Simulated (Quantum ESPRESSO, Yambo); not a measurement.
Mg2Ge (Fm-3m), treated twice.

The database entry behind the starting cell differs from later determinations by our own check (0.1 to 0.3 % short, probably kX units), so it need not match the best structure at ambient conditions.

It takes space group Fm-3m (No. 225, cubic). The conventional cell has a = 6.378 Å, b = 6.378 Å, c = 6.378 Å, α = 90.00°, β = 90.00°, γ = 90.00°. Nearest to Mg lie 4 Ge at 2.76 Å. Nearest to Ge lie 8 Mg at 2.76 Å. Farther neighbours are not listed.

```xyz
3
Lattice="0.0000 3.1890 3.1890 3.1890 0.0000 3.1890 3.1890 3.1890 0.0000" Properties=species:S:1:pos:R:3 pbc="T T T"
Mg    1.5945    1.5945    1.5945
Mg    4.7835    4.7835    4.7835
Ge    0.0000    0.0000    0.0000
```

The cell and positions come from the Crystallography Open Database and are kept as given unless a step says otherwise.

The first (Yambo, G0W0 on PBE, norm-conserving files, 4×4×4 mesh, 116 bands, screening to 149.7 eV, Godby-Needs plasmon pole) moved the gap on the mesh from 0.13 eV to 0.43 eV.

What gap does the second give (Yambo, evGW0 on PBE, norm-conserving files, 4×4×4 mesh, 116 bands, screening to 149.7 eV, Godby-Needs plasmon pole, carried to self-consistency)?

0.46 eV, that is +0.03 eV from the first. Updating the levels in G widens the gap a little.

The 4×4×4 mesh is coarse for this cell, which bears on the long-range parts of exchange and screening.

The many-body steps are scalar-relativistic: spin-orbit coupling is not in them.

Measured cost of this study's runs, whether or not they are used above (PBE, Mg2Ge, 3 atoms, cutoff 116 Ry), all on 4 MPI ranks of Arm Neoverse V2, shared host:

| program | run | k-mesh | bands | wall time |
| --- | --- | --- | --- | --- |
| Quantum ESPRESSO's pw.x | SCF | 6×6×6 | – | 13 s |
| Quantum ESPRESSO's pw.x | states at fixed density | 4×4×4 | 116 | 13 s |

Each time is that of one step. Some steps read the files of earlier runs, which need not all be listed here.

[Paths, hosts, dates, memory and timing lines, banners, echoed tables and standing remarks are left out of the program output.]

[Logs are printed without paths, hosts, clocks, repeated set-up lines and the standing remarks that a program may print on its own settings, such as how far it seeks lower states.]

[Runs of the session that timed out or met a known fault of the program may be left out.]

[Hosts, paths, dates, database ids (printed as entryN), source tags and the programs' standing remarks are cut or masked in the printed files.]

[This study's Quantum ESPRESSO runs used version 7.5.]
